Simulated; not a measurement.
# G0W0 on several functionals: Sr2GaSbO6 (I4/m), part 2 of 2

Aim: G0W0 for Sr2GaSbO6 (I4/m) on several starting functionals, at one mesh, band count and screening cutoff.

G0W0 on several functionals, plane waves, PAW. Known limits of the many-body steps: not at the basis limit; no spin-orbit coupling.

So far. Step 2 (G0W0 on LDA): The gap on the mesh goes from 1.21 eV to 2.70 eV, a correction of +1.50 eV, though a band edge has moved to another state.

In doubt: masses and optical values from hybrid runs of this build are listed as unsure (steps 3, 4), which bears on the screening that GW takes from such a start.

### 3. G0W0 on HSE06

One-shot GW remembers its start. Another functional's orbitals and levels show by how much.

This step: G0W0 on HSE06, plane waves, PAW; PAW set soft_1.

File input.yaml:

```yaml
crystal:
  lattice:
    - [-2.797294, 2.797294, 4.052986]
    - [2.797294, -2.797294, 4.052986]
    - [2.797294, 2.797294, -4.052986]
  atoms:
    - { symbol: Sr, position: [0.75, 0.25, 0.5] }
    - { symbol: Sr, position: [0.25, 0.75, 0.5] }
    - { symbol: Ga, position: [0.0, 0.0, 0.0] }
    - { symbol: Sb, position: [0.5, 0.5, 0.0] }
    - { symbol: O, position: [0.791948, 0.708613, 0.500561] }
    - { symbol: O, position: [0.291387, 0.791948, 0.083335] }
    - { symbol: O, position: [0.708613, 0.208052, 0.916665] }
    - { symbol: O, position: [0.208052, 0.291387, 0.499439] }
    - { symbol: O, position: [0.747908, 0.747908, 0.0] }
    - { symbol: O, position: [0.252092, 0.252092, 0.0] }
kpoints:
  mp_grid: { grid: [4, 4, 4] }
hamiltonian:
  xc: hse06
  pseudopotentials: { kind: paw, paw: { folder: soft_1 } }
scf:
  occupations: { method: fixed }
gw:
  n_empty_bands: 270
  ecut_chi: 96
  qp_bands: [v3, c3]
  qp_kpoints: band_edges
  screening: { model: contour_deformation }
```

Run with:

```console
$ dft run input.yaml --threads 2 --pin off --max-ram 92160MiB --backend cuda --events-out ev --progress --plain --runs-dir out --devices 1 --max-vram 13GiB
```

Numbers of over 12 decimals in the logs are rounded to 6 here.

The program printed:

```text
GPUs: using 1 of 1 available (devices: 1).
[...]
davidson cushion auto → on  (no smearing: the cushion is to keep the highest requested band from converging to the state above it; pin scf.eigensolver.cushion to override)
[...]
GPU FFT provider: cuFFT
GPU libraries: cuBLAS 13.8.2, cuFFT 12.4.0, cuSOLVER 12.3.4
Crystal: 10 atoms, lattice volume = 126.856 Å³
Basis set: ecut = 420 eV, 2469 PW (Γ)
Bands: 52, of which v1, the nominal top of the filled ones, is band 42 counted from 1 (41 counted from 0)
Symmetry: 8 space group operations
[...]
k-points: 14 of 64
[...]
GPU buffer pool allocated for 64000 grid points (all kernels)
[...]
SCF iter   1: F=—  HF=-20769.687547 eV  |F-HF|=—  |Δ(HF+E_count)|=         —  Δρ=7.28e-2  dr2=6.37e0  ethr=1.00e-1  ⟨swp⟩=7.6  Hψ=2478  notcnv=0
[...]
SCF iter   6: F=-20767.685005 eV  HF=-20767.684867 eV  |F-HF|=1.39e-4  |Δ(HF+E_count)|=   3.84e-3  Δρ=4.71e-4  dr2=1.41e-4  ethr=1.69e-7  ⟨swp⟩=4.7  Hψ=4089  notcnv=0
SCF 1 stopped early in 6 iterations: F = -20767.685005 eV  dr2 = 1.41e-4
[...]
GPU FFT provider: cuFFT
GPU libraries: cuBLAS 13.8.2, cuFFT 12.4.0, cuSOLVER 12.3.4
[...]
GPU buffer pool allocated for 64000 grid points (all kernels)
[...]
Frozen-core exchange: fock
[...]
Internal energy: -20776.590242 eV  (E = F + TS)
E sigma→0 (E₀):  -20776.590242 eV
Fermi energy:    8.104982 eV
[...]
--- Band table (eV; the first three rows and the last of 14) ---
  k-point 0: bands = [... 38 lower, 7.5565, 7.5565, 8.1035, 8.1035, 10.9309, 15.4102, 15.6660, 15.8061, ... 1 higher]
  k-point 1: bands = [... 38 lower, 7.4135, 7.4682, 7.5404, 8.1050, 12.5054, 16.2637, 16.5376, 16.5595, ... 1 higher]
  k-point 2: bands = [... 38 lower, 7.0214, 7.0364, 7.4294, 8.0924, 14.4371, 17.2376, 17.4709, 17.6184, ... 1 higher]
  k-point 13: bands = [... 38 lower, 7.2975, 7.2975, 7.3250, 8.1048, 14.6252, 16.8768, 17.0040, 17.5596, ... 1 higher]
  guard bands above this table: 5 of the run's 52 bands. The solve was not asked for them (output.publish_guard_bands: true or output.eigenvalues: true publishes all)
[...]
0    40      7.5565   -26.0004     4.2959   -21.8171  0.7905     7.6691     7.6692  root
     0    41      8.1035   -26.3936     4.5110   -22.0038  0.7909     8.2245     8.2247  root
     0    42      8.1035   -26.3936     4.5110   -22.0038  0.7909     8.2245     8.2247  root
     0    43     10.9309   -14.9876    -2.8539   -18.7483  0.8431    11.8415    11.8377  root
     0    44     15.4102    -6.0720    -3.9375   -10.6490  0.8644    16.0524    16.0497  root
     0    45     15.6660    -8.7483    -4.0165   -13.5244  0.8543    16.4297    16.4257  root
     1    40      7.4682   -25.6724     4.4791   -21.2367  0.7889     7.5116     7.5116  root
     1    41      7.5404   -26.0955     4.4044   -21.7706  0.7892     7.6198     7.6199  root
[...]
13    42      8.1048   -26.5058     4.4474   -22.1880  0.7904     8.2344     8.2346  root
    13    43     14.6252   -15.8979    -3.6204   -20.6959  0.8185    15.8128    15.8029  root
    13    44     16.8768    -7.9249    -3.9100   -12.6945  0.8501    17.7422    17.7365  root
    13    45     17.0040    -8.3460    -3.9889   -13.1539  0.8496    17.8282    17.8230  root
[key lines of the parts left out:]
Free energy (F): -20776.590242 eV
```

Run time: 71 s. Hardware: 1 × NVIDIA H100 80GB HBM3 (shared by 6 runs) with 2 threads of AMD EPYC 7R13 (Zen 3), shared host; peak memory 2 GiB; 92 s of CPU time.

Numbers from this step:

```yaml
bands_summed: 312
rpa_eps_infinity_on_this_mesh_eigenvalues: 3.467, 3.467, 3.500
plane_waves_in_the_screening_matrix: 275
q_points_in_the_mesh: 64
g0w0_gap_on_the_mesh: 3.603 eV
k_of_the_valence_top: -0.5, -0.5, -0.5
k_of_the_conduction_bottom: 0, 0, 0
starting_gap_on_the_mesh: 2.826 eV
z_at_the_valence_top: 0.7904
z_at_the_conduction_bottom: 0.8431
least_direct_g0w0_gap_on_the_computed_points: 3.613 eV
```

Against the run with 4×4×4 mesh, 270 empty bands, screening to 96 eV, PAW set soft_1 files on LDA, the gap moves by +0.90 eV, while the start moved by +1.62 eV.

### 4. G0W0 on PBE0

This step: G0W0 on PBE0, plane waves, PAW; PAW set soft_1.

Changes to input.yaml since step 3:

```diff
@@ -19,3 +19,3 @@
 hamiltonian:
-  xc: hse06
+  xc: pbe0
   pseudopotentials: { kind: paw, paw: { folder: soft_1 } }
```

The program printed:

```text
GPUs: using 1 of 1 available (devices: 1).
[...]
GPU FFT provider: cuFFT
GPU libraries: cuBLAS 13.8.2, cuFFT 12.4.0, cuSOLVER 12.3.4
Crystal: 10 atoms, lattice volume = 126.856 Å³
Basis set: ecut = 420 eV, 2469 PW (Γ)
Bands: 52, of which v1, the nominal top of the filled ones, is band 42 counted from 1 (41 counted from 0)
Symmetry: 8 space group operations
[...]
k-points: 14 of 64
[...]
1    40      7.0654   -25.6846     4.3371   -21.6559  0.8007     7.3731     7.3739  root
     1    41      7.1428   -26.1263     4.2525   -22.2165  0.8013     7.4845     7.4855  root
[...]
13    42      7.7061   -26.5100     4.3103   -22.5958  0.8019     8.1010     8.1022  root
    13    43     15.0052   -15.8784    -3.5155   -20.3009  0.8308    15.9188    15.9122  root
    13    44     17.2471    -7.9053    -3.7972   -12.3000  0.8591    17.8469    17.8447  root
    13    45     17.3690    -8.3303    -3.8758   -12.7687  0.8584    17.9337    17.9317  root
[key lines of the parts left out:]
Free energy (F): -20776.016473 eV
Fermi energy:    7.707670 eV
```

Run time: 86 s. Hardware: 1 × NVIDIA H100 80GB HBM3 (shared by 6 runs) with 2 threads; peak memory 2 GiB; 1.9 min of CPU time.

Numbers from this step:

```
bands summed                                 : 312
RPA ε∞ on this mesh (eigenvalues)            : 3.286, 3.286, 3.318
plane waves in the screening matrix          : 275
G0W0 gap on the mesh                         : 3.804 eV
k of the valence top                         : -0.5, -0.5, -0.5
k of the conduction bottom                   : 0, 0, 0
starting gap on the mesh                     : 3.541 eV
least direct G0W0 gap on the computed points : 3.814 eV
```

Against the run with 4×4×4 mesh, 270 empty bands, screening to 96 eV, PAW set soft_1 files on HSE06, the gap moves by +0.20 eV, while the start moved by +0.71 eV.

### 5. The starts together

All on the 4×4×4 mesh with 270 empty bands and screening to 96 eV. Times are wall times on 1 × NVIDIA H100 80GB HBM3 (shared by 6 runs) with 2 threads of AMD EPYC 7R13 (Zen 3), shared host, good to a factor of about two.

| start | starting gap (eV) | shift (eV) | G0W0 gap (eV) | RPA ε∞ (harmonic mean) | Z (valence, conduction) | time |
| --- | --- | --- | --- | --- | --- | --- |
| LDA | 1.21 | +1.50 | 2.70 | 4.71 | 0.74, 0.80 | 41 s |
| HSE06 | 2.83 | +0.78 | 3.60 | 3.48 | 0.79, 0.84 | 71 s |
| PBE0 | 3.54 | +0.26 | 3.80 | 3.30 | 0.80, 0.85 | 86 s |

How the two edges are built up, in eV (the quasiparticle level is the starting level plus Σx plus Σc less Vxc):

| run | edge | start | Σx | Σc | Vxc | Z | QP |
| --- | --- | --- | --- | --- | --- | --- | --- |
| LDA | valence top | 8.90 | -26.35 | 4.88 | -21.07 | 0.74 | 8.50 |
| LDA | conduction bottom | 10.15 | -16.84 | -2.12 | -20.02 | 0.80 | 11.20 |
| HSE06 | valence top | 8.10 | -26.51 | 4.45 | -22.19 | 0.79 | 8.23 |
| HSE06 | conduction bottom | 10.93 | -14.99 | -2.85 | -18.75 | 0.84 | 11.84 |
| PBE0 | valence top | 7.71 | -26.51 | 4.31 | -22.60 | 0.80 | 8.10 |
| PBE0 | conduction bottom | 11.25 | -14.92 | -2.83 | -18.41 | 0.85 | 11.91 |

For a hybrid start, Vxc holds its share of exact exchange. Where G0W0 reorders the edges (LDA), the two states listed lie further apart at the start than the starting gap.

### 6. Results

```yaml
g0w0_lda: 2.70 eV (start 1.21 eV)
g0w0_hse06: 3.60 eV (start 2.83 eV)
g0w0_pbe0: 3.80 eV (start 3.54 eV)
known_limits: not at the basis limit; no spin-orbit coupling
```

In words: The starting gaps span 2.33 eV and the G0W0 gaps 1.10 eV. Between LDA and PBE0, 1.10 eV of the 2.33 eV survives, 47 %. PBE0 screens less than LDA (ε∞ 3.30 against 4.71). Of the 1.10 eV by which its G0W0 gap is higher, the correlation part gives −0.13 eV, and exchange with the one-particle terms, which follow the orbitals, +1.23 eV. The smallest correction, +0.26 eV, is on PBE0, the start nearest to reproducing itself. Bands and cutoff are finite, so the gap is not at the basis limit. The miss can reach some tenths of an eV and take either sign; the mesh is an error of its own. The many-body steps are scalar-relativistic: spin-orbit coupling is not in them.

[Paths, hosts, dates, memory and timing lines, banners, echoed tables and standing remarks are left out of the program output.]

[Logs are printed without paths, hosts, clocks, repeated set-up lines and the standing remarks that a program may print on its own settings, such as how far it seeks lower states.]

[Runs of the session that timed out or met a known fault of the program may be left out.]

[Cells called generated may have been cut or substituted from an entry of the Crystallography Open Database or the Materials Project.]

[Hosts, paths, dates, database ids (printed as entryN), source tags and the programs' standing remarks are cut or masked in the printed files.]
